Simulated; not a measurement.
# GaBO3 (R-3c): Ge_Ga, q = +1, part 2 of 2

Wanted: the geometry of Ge_Ga at charge +1 in GaBO3 (R-3c), and the states that it brings. We take a cell of 80 host atoms with 1 Ga taken out and 1 Ge put in.

Plane-wave PAW DFT, PBEsol; relaxation and single points of a defect supercell at fixed charge in a uniform background.

So far: The structure; Relaxation, PBEsol.

## 3. Single point on the relaxed structure

Level of this step: plane-wave PAW DFT, PBEsol; single point of a charged defect supercell on the structure relaxed with PBEsol.

Defect states can disperse in a cell of this size, so the energy is taken again at a 2×2×2 shifted mesh, on the relaxed structure. This run also reports how far each state near the gap is spread.

The sampling is now a 2×2×2 shifted mesh.

qp1.point/input.yaml

```yaml
crystal:
  checkpoint: "../qp1.relax.run"
  host: checkpoint
total_charge: 1
basis:
  ecutwfc: 420
  xc_grid: 2
hamiltonian:
  xc: pbesol
kpoints:
  mp_grid: { grid: [2, 2, 2], shift: [0.5, 0.5, 0.5] }
scf:
  occupations: { method: fermi_dirac, width: 0.01 }
  max_iter: 80
output:
  forces: true
  eigenvalues: true
  charged_corrections:
    epsilon: [3.9, 3.9, 3.48]
    static_epsilon: [10.39, 10.39, 11.08]
    defect_position: [0.5, 0.5, 0.5]
  eigenstates: { localisation: true }
  populations: true
  band_densities: [{ bands: [v1, v1] }, { bands: [c1, c1] }]
  write_density: true
  write_potential: true
  volumetric_format: npy
  elf: true
checkpoint:
  read: "../qp1.relax.run"
  write: "../qp1.point.run"
  compress: false
  write_wavefunctions: false
  write_every: 100000
```

Run with:

```console
$ dft run input.yaml --threads 4 --pin off --max-ram 7536MiB --backend cpu --events-out ev --progress --plain --runs-dir out
```

Numbers of over 12 decimals in the logs are rounded to 6 here.

The program printed:

```text
[...]
Warning: at least one further symmetry operation maps every atom of the structure, as the run holds it, onto an atom to within 2.69e-5 (fractional), and is not used: no operation is sought that the atoms, as the run holds them, miss by more than 2.00e-5, [...]
crystal.checkpoint: the structure is that of <dir>, a `relax` run, at its step 5: its result, under pbesol at a charge of 1 e; 80 atoms read, 0 with a starting moment; crystal.structure_sha256 for this input is
[...]
Crystal: 80 atoms, lattice volume = 688.139 Å³
Basis set: ecut = 420 eV, 13447 PW (Γ), exchange–correlation on 150×150×150 points (8 copies of the dense FFT grid, shifted against one another)
Bands: 352, of which v1, the nominal top of the filled ones, is band 272 counted from 1 (271 counted from 0)
Symmetry: 1 space group operations
[...]
k-points: 4 of 8 (time reversal used)
[...]
Stability of the state it starts from, as read at its close in the unpolarized treatment: not read negative (Ritz values of 1 − χ₀K, real part plus size of imaginary part, from 1.0 to 1.4, by its mixing steps under no symmetry)
[...]
iter 1 solved again at ethr=1.38e-6 eV; its pass at ethr=3.10e-3 eV (dr2=7.53e-3 eV) is discarded
[...]
SCF iter   6: F=-89826.499763 eV  HF=-89826.499763 eV  |F-HF|=2.29e-8  |Δ(HF+E_count)|=   5.78e-7  Δρ=2.81e-6  dr2=5.10e-8  ethr=1.84e-11  ⟨swp⟩=7.0  Hψ=8214  notcnv=0
SCF 1 converged in 6 iterations: F = -89826.499763 eV  dr2 = 5.10e-8
[...]
SCF converged after 6 iterations
Free energy (F): -89826.499763 eV
[...]
Internal energy: -89826.499763 eV  (E = F + TS)
E sigma→0 (E₀):  -89826.499763 eV
Fermi energy:    9.591824 eV
[...]
--- Forces (eV/Å), atoms counted from 1 ---
  atom   1  Ga    -0.00050716     0.00001544     0.00287178
  atom   2  Ga     0.00034724     0.00004628    -0.00067244
  [... 12 atoms left out ...]
  atom  15  O      0.06117876    -0.02133514    -0.01670816
  [... 11 atoms left out ...]
  atom  27  O     -0.04895628    -0.04214883    -0.01673561
  [... 10 atoms left out ...]
  atom  38  O      0.01264770    -0.06375622     0.01677599
  [... 5 atoms left out ...]
  atom  44  B     -0.00935489    -0.00305629    -0.00082114
  [... 1 atom left out ...]
  atom  46  O     -0.01251726     0.06328930    -0.01609773
  [... 6 atoms left out ...]
  atom  53  B     -0.00789328     0.00725416     0.00162511
  [... 5 atoms left out ...]
  atom  59  O      0.04915961     0.04322269     0.01577648
  [... 3 atoms left out ...]
  atom  63  B     -0.00213370    -0.01015020     0.00096441
  [... 6 atoms left out ...]
  atom  70  O     -0.06136551     0.02081088     0.01610312
  [... 1 atom left out ...]
  atom  72  Ge    -0.00000474     0.00000768    -0.00042893
  [... 8 atoms left out ...]
  max |Σ_I F_I| component: 2.18e-6 eV/Å
[...]
F Makov-Payne    = n/a  (the rows are of the electrons' constant alone; dft place-levels tells what screens the charge)
[...]
--- Band table (eV) ---
[...]
[... further k-points left out ...]
--- Löwdin populations: 80 sites ---
  site symbol       q [e]
     0     Ga     11.9594
     1     Ga     11.9601
  [... 12 atoms left out ...]
    14      O      6.4940
  [... 11 atoms left out ...]
    26      O      6.4940
  [... 10 atoms left out ...]
    37      O      6.4940
  [... 5 atoms left out ...]
    43      B      2.4058
  [... 1 atom left out ...]
    45      O      6.4940
  [... 6 atoms left out ...]
    52      B      2.4058
  [... 5 atoms left out ...]
    58      O      6.4940
  [... 3 atoms left out ...]
    62      B      2.4058
  [... 6 atoms left out ...]
    69      O      6.4940
  [... 1 atom left out ...]
    71     Ge     12.4813
  [... 8 atoms left out ...]
  spilling = 0.004467 (of n_electrons = 544.000000)
--- Band densities, each state counted as filled ---
  window                                       electrons  max residual (eV)  cut levels
  bands: [v1, v1]                               2.000000             3.2e-9           1
  bands: [c1, c1]                               2.000000             1.4e-4           0
```

Wall time 71 s (4 threads of Arm Neoverse V2, shared host); peak memory 4.5 GiB.

Under PBEsol at a 2×2×2 shifted mesh the largest force component on this structure is 0.06 eV/Å.

States next to the filling edge at the first k-point, on the run's own zero (eigenstates.tsv). The participation number counts the atoms that a state is spread over, of 80; bands count from 0.

| spin | band | energy (eV) | occupation | participation | largest share on | share |
| --- | --- | --- | --- | --- | --- | --- |
| both | 266 | 7.520 | 2.00 | 29.5 | O19 | 0.07 |
| both | 267 | 7.546 | 2.00 | 25.8 | O58 | 0.07 |
| both | 268 | 7.550 | 2.00 | 26.0 | O36 | 0.07 |
| both | 269 | 7.550 | 2.00 | 26.0 | O37 | 0.07 |
| both | 270 | 7.607 | 2.00 | 36.5 | O36 | 0.05 |
| both | 271 | 7.607 | 2.00 | 36.5 | O29 | 0.05 |
| both | 272 | 11.569 | 0.00 | 30.8 | Ge72 | 0.14 |
| both | 273 | 12.187 | 0.00 | 55.5 | Ge72 | 0.04 |
| both | 274 | 12.884 | 0.00 | 30.9 | Ge72 | 0.13 |
| both | 275 | 13.364 | 0.00 | 49.9 | Ga41 | 0.06 |
| both | 276 | 13.364 | 0.00 | 49.9 | Ga51 | 0.05 |

Under PBEsol at the first k-point of a 2×2×2 shifted mesh, the highest filled state is spread over 36 of 80 atoms, and the lowest empty one, 3.96 eV above it, is spread over 31 of 80 atoms.

Valence electrons by atom (Löwdin), nearest atoms first, with the excess over far atoms of the same element, which can also hold differences between inequivalent host sites (the log counts sites from 0):

| atom | distance from the centre (Å) | electrons | excess |
| --- | --- | --- | --- |
| Ge72 | 0.00 | 12.481 | - |
| O59 | 1.92 | 6.494 | 0.013 |
| O15 | 1.92 | 6.494 | 0.013 |
| O46 | 1.92 | 6.494 | 0.013 |
| O38 | 1.93 | 6.494 | 0.013 |
| O70 | 1.93 | 6.494 | 0.013 |
| O27 | 1.93 | 6.494 | 0.013 |
| B53 | 2.88 | 2.406 | -0.001 |

Smooth density of the highest filled band in the ac plane at fractional y = 0.500, through the centre, with atoms of O and Ga and Ge within 0.45 Å of it.

Ten steps, logarithmic in the rise over the least value, from '_' (0.01 × 1e-2 Å⁻³) to '@' (7.82 × 1e-2 Å⁻³), each cell a mean:
```
==::____::----....::----::__::==--....--====::__..::::..__..
....______..::::____......____....____..------..__......____
::::..________..____________::----..______......__________..
==++++::____________________::++****::________....________..
--**%%##--..____..::..::..__..++%%@@##==::__..--++==--::____
..==####**++::__..--====++::__::**@@%%##**--__::++##****==..
....----==**==..__::++++**++::__::==++**##++::__--****%%##==
::______..----::____::----==--..____..::====--____::--++**++
::..________....______..........__________....______....----
..____..____________________________________..::::..______..
..__..::--::____......______________________::--==--..__..::
++::..--====--..__......____________......__..--====--....==
==--....--====::____....______________......__..::----::__::
________..------..________________________..______..::..____
::::..______....______________..__________________________..
--====::..____..::::..________::--::::..____..::::..______..
--**##**==::__..==**++::::..__..==**====::__..--====....____
..==######**::__--**%%**##++::__::++**++==::__::++**++++==..
....--==++**==..__--****@@%%++::__::--::--::____::==**%%##==
::____..::----::____..::##%%**==..________..______..::**##++
::..__________..________::==++--..____________________..--==
..____________..::::..____..::::..__________......________..
..____..::..__::--==--..__..::..__..::::::__..::::::______::
==..__..----....--====--..::==++::..--====::....----::__..==
```
Columns run along a (10.8 Å), rows up along c (10.8 Å). Atoms in or near the plane, at fractional coordinates: O at (0.13, 0.28), O at (0.12, 0.78), Ga at (0.00, 0.00), O at (0.38, 0.22), Ga at (0.00, 0.50), O at (0.38, 0.72), O at (0.62, 0.28), O at (0.62, 0.78), Ga at (0.50, 0.00), O at (0.87, 0.22), Ge at (0.50, 0.50), O at (0.87, 0.72).

Smooth density of the lowest empty band in the ac plane at fractional y = 0.500, through the centre, with atoms of O and Ga and Ge within 0.45 Å of it.

Values in Å⁻³, 13 rows by 16 columns, each cell a mean:
```
 0.00  0.00  0.00  0.00  0.00  0.00  0.00  0.00  0.00  0.00  0.00  0.00  0.00  0.00  0.00  0.00
 0.00  0.00  0.00  0.00  0.01  0.01  0.01  0.00  0.00  0.00  0.00  0.00  0.00  0.00  0.00  0.00
 0.00  0.00  0.00  0.00  0.00  0.02  0.01  0.00  0.00  0.00  0.00  0.00  0.00  0.00  0.00  0.00
 0.00  0.00  0.00  0.00  0.00  0.02  0.11  0.02  0.00  0.00  0.00  0.00  0.00  0.00  0.00  0.00
 0.00  0.00  0.00  0.00  0.00  0.01  0.04  0.03  0.00  0.00  0.00  0.00  0.00  0.00  0.00  0.00
 0.00  0.00  0.00  0.00  0.00  0.01  0.10  0.10  0.07  0.01  0.00  0.00  0.00  0.00  0.00  0.00
 0.00  0.00  0.00  0.00  0.00  0.00  0.03  0.02 -0.10  0.08  0.00  0.00  0.00  0.00  0.00  0.00
 0.00  0.00  0.00  0.00  0.00  0.00  0.00  0.03  0.08  0.10  0.02  0.00  0.00  0.00  0.00  0.00
 0.00  0.00  0.00  0.00  0.00  0.00  0.00  0.00  0.01  0.09  0.02  0.00  0.00  0.00  0.00  0.00
 0.00  0.00  0.00  0.00  0.00  0.00  0.00  0.00  0.00  0.05  0.04  0.00  0.00  0.00  0.00  0.00
 0.00  0.00  0.00  0.00  0.00  0.00  0.00  0.00  0.00  0.01  0.02  0.01  0.00  0.00  0.00  0.00
 0.00  0.00  0.00  0.00  0.00  0.00  0.00  0.00  0.00  0.00  0.01  0.01  0.00  0.00  0.00  0.00
 0.00  0.00  0.00  0.00  0.00  0.00  0.00  0.00  0.00  0.00  0.00  0.00  0.00  0.00  0.00  0.00
```
Columns run along a (10.8 Å), rows up along c (10.8 Å). Atoms in or near the plane, at fractional coordinates: O at (0.13, 0.28), O at (0.12, 0.78), Ga at (0.00, 0.00), O at (0.38, 0.22), Ga at (0.00, 0.50), O at (0.38, 0.72), O at (0.62, 0.28), O at (0.62, 0.78), Ga at (0.50, 0.00), O at (0.87, 0.22), Ge at (0.50, 0.50), O at (0.87, 0.72).

Electrostatic potential energy in the ac plane at fractional y = 0.500, through the centre, with atoms of O and Ga and Ge within 0.45 Å of it. With pseudopotentials it is smooth inside the atoms' cores, unlike the true potential.

Ten even steps from '_' (-33 eV) to '@' (14 eV), each cell a mean:
```
======##@@@@@@@@@@@@@@@@%%**========##@@@@@@@@@@@@@@@@%%**==
++====**%%@@@@@@@@@@@@@@@@%%##++====**%%@@@@@@@@@@@@@@@@%%##
%%##**##%%@@@@@@@@@@@@@@@@@@@@%%##**##%%@@@@@@@@@@@@@@@@@@@@
@@##**##@@@@@@@@@@%%%%@@@@@@@@@@##**##@@@@@@@@@@%%%%@@@@@@@@
@@**....++@@@@@@@@##++**@@@@@@@@**....++@@@@@@@@**==++%%@@@@
@@%%--____++@@@@@@**..__==%%@@@@%%::____++@@@@@@**..__--%%@@
@@@@%%==..--%%@@@@%%==____==@@@@@@%%--..--%%@@@@@@==____==@@
@@@@@@@@####%%@@@@@@%%++..::%%@@@@@@@@####%%@@@@@@@@**----%%
@@@@@@@@@@%%%%@@@@@@@@%%****%%@@@@@@@@@@%%%%@@@@@@@@%%####%%
##@@@@@@@@@@@@@@@@@@%%##++==++##@@@@@@@@@@@@@@@@@@@@##**++**
==**%%@@@@@@@@@@@@@@@@##--....::++%%@@@@@@@@@@@@@@@@%%++====
====**%%@@@@@@@@@@@@@@%%++..____..++%%@@@@@@@@@@@@@@%%**====
======##@@@@@@@@@@@@@@@@%%++..____::**%%@@@@@@@@@@@@@@%%**==
++====**%%@@@@@@@@@@@@@@@@%%**--::::++%%@@@@@@@@@@@@@@@@%%##
%%##**##%%@@@@@@@@@@@@@@@@@@@@%%****##%%@@@@@@@@@@@@@@@@@@@@
@@##**##@@@@@@@@@@%%%%@@@@@@@@@@**==**%%@@@@@@%%%%%%@@@@@@@@
@@**....++@@@@@@@@**==++%%@@@@@@++____==%%@@@@@@**==**%%@@@@
@@%%--____++@@@@@@##..__::%%@@@@%%--____==@@@@@@**..__--%%@@
@@@@%%==..::%%@@@@@@++____--@@@@@@%%==..--%%@@@@@@==____--@@
@@@@@@@@##**%%@@@@@@@@**----%%@@@@@@@@####%%@@@@@@@@**----%%
@@@@@@@@@@%%%%@@@@@@@@%%####%%@@@@@@@@@@%%%%@@@@@@@@%%####%%
##@@@@@@@@@@@@@@@@@@@@##++++**##@@@@@@@@@@@@@@@@@@@@##**++**
==**%%@@@@@@@@@@@@@@@@%%++======**%%@@@@@@@@@@@@@@@@##++====
====**%%@@@@@@@@@@@@@@@@**========**%%@@@@@@@@@@@@@@%%**====
```
Columns run along a (10.8 Å; values clipped at the 3rd and 97th percentile), rows up along c (10.8 Å). Atoms in or near the plane, at fractional coordinates: O at (0.13, 0.28), O at (0.12, 0.78), Ga at (0.00, 0.00), O at (0.38, 0.22), Ga at (0.00, 0.50), O at (0.38, 0.72), O at (0.62, 0.28), O at (0.62, 0.78), Ga at (0.50, 0.00), O at (0.87, 0.22), Ge at (0.50, 0.50), O at (0.87, 0.72).

From the caveats of place-levels on the PBEsol run of this state at a 2×2×2 shifted mesh, each cut to its opening words:

- charge +1: it parts from the run at its places by a charge that spreads by about 1.9 Å along one vector (1.3 Å or more is wide), by its potential at epsilon [3.9, 3.9, [...]

## 4. Results

```
charge                                                                 : +1
total moment                                                           : none, the run has no spin polarisation
energy gained in the first finished relaxation of this state as set up : 2.77 eV, from the randomly displaced start
largest displacement from the ideal sites                              : 0.08 Å
neighbours of Ge72                                                     : O 1.92, O 1.92, O 1.92, O 1.92, O 1.92, O 1.92 Å
move of Ge72 off its site                                              : 0.00 Å
highest filled state at the first k-point                              : spread over 36 of 80 atoms
lowest empty state at the first k-point                                : 3.96 eV above it, spread over 31 of 80 atoms
```

**Reading.** At charge +1 the cell relaxes by 2.77 eV from its start (a figure that depends in part on that start) in its first finished relaxation; after the last one (PBEsol) atoms stand up to 0.08 Å from the ideal sites; at the first k-point the highest filled state is spread over 36 of 80 atoms and the lowest empty one lies 3.96 eV above it. place-levels (PBEsol) holds charge +1 at 0 μB, and puts (+1/0) at 3.51 eV above the valence top, with a gap of 4.17 eV. The energy fell by 2.771 eV from the randomly displaced start; against the sites as typed, O27 ends farthest off, by 0.08 Å, once the mean shift is taken out. Against a neutral run at the same places, place-levels reads the difference in charge as wide (1.95 Å where it is widest against the cell, wide from 1.32 Å); the carrier so read can be that of either run. Limits: PBEsol makes the gap too small and tends to spread out bound carriers.

[Logs are printed without paths, hosts, clocks, repeated set-up lines and the standing remarks that a program may print on its own settings, such as how far it seeks lower states.]

[Hosts, paths, dates, database ids (printed as entryN), source tags and the programs' standing remarks are cut or masked in the printed files.]

[A defect's name tells the site on which it was built; relaxed atoms can leave that site.]

[For some hosts the program warned that the k-mesh of the response run may be too coarse for force constants and the static dielectric constant; such warnings are not shown here.]
